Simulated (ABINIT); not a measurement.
RbCaH3 (Pm-3m), treated twice.

```
Rb Ca H
1.0
     4.54700    0.00000    0.00000
     0.00000    4.54700    0.00000
     0.00000    0.00000    4.54700
Rb Ca H
1 1 3
Direct
  0.00000 0.00000 0.00000
  0.50000 0.50000 0.50000
  0.00000 0.50000 0.50000
  0.50000 0.00000 0.50000
  0.50000 0.50000 0.00000
```

The cell and positions come from the Crystallography Open Database and are kept as given unless a step says otherwise.

The first (ABINIT, G0W0 on LDA, norm-conserving files, 2×2×2 mesh, 73 bands, screening to 106.1 eV, Godby-Needs plasmon pole) moved the gap on the mesh from 2.93 eV to 5.38 eV.

What gap does the second give (ABINIT, evGW0 on LDA, norm-conserving files, 2×2×2 mesh, 73 bands, screening to 106.1 eV, Godby-Needs plasmon pole, carried to self-consistency)?

5.64 eV, that is +0.26 eV from the first. Updating the levels in G widens the gap a little.

The 2×2×2 mesh is coarse for this cell, which bears on the long-range parts of exchange and screening.

This is the ideal cubic cell; many perovskites, halides above all, are cubic only on average, and local tilts or off-centring can widen the gap.

Measured cost of this study's runs, whether or not they are used above (ABINIT, LDA, RbCaH3, 5 atoms, cutoff 31 Ha), all on 4 MPI ranks of Arm Neoverse N1, shared host:

| run | k-mesh | bands | screening cutoff | frequencies | runs | wall time |
| --- | --- | --- | --- | --- | --- | --- |
| SCF | 4×4×4 | – | – | – | 1 | 20 s |
| states at fixed density | 2×2×2 | 79 | – | – | 1 | 25 s |
| screening | 2×2×2 | 73 | 3.9 Ha | plasmon pole | 1 | 10 s |
| G0W0 self-energy | 2×2×2 | 73 | 3.9 Ha | plasmon pole | 1 | 10 s |
| evGW0 self-energy, one cycle | 2×2×2 | 73 | 3.9 Ha | plasmon pole | 3 | 65 s each |

Each time is that of one step. Some steps read the files of earlier runs, which need not all be listed here.

[Paths, hosts, dates, memory and timing lines, banners, echoed tables and standing remarks are left out of the program output.]

[Logs are printed without paths, hosts, clocks, repeated set-up lines and the standing remarks that a program may print on its own settings, such as how far it seeks lower states.]

[Runs of the session that timed out or met a known fault of the program may be left out.]

[Hosts, paths, dates, database ids (printed as entryN), source tags and the programs' standing remarks are cut or masked in the printed files.]

[G0W0 gaps are taken among the corrected bands and points alone; a level outside them can change the order at an edge.]

[Where the unnamed code stands beside ABINIT at settings called matched, ABINIT's density can come from a denser mesh and the files from another edition; pairs whose starting gaps differed by over 0.03 eV were left out, so agreement reads better than it is.]
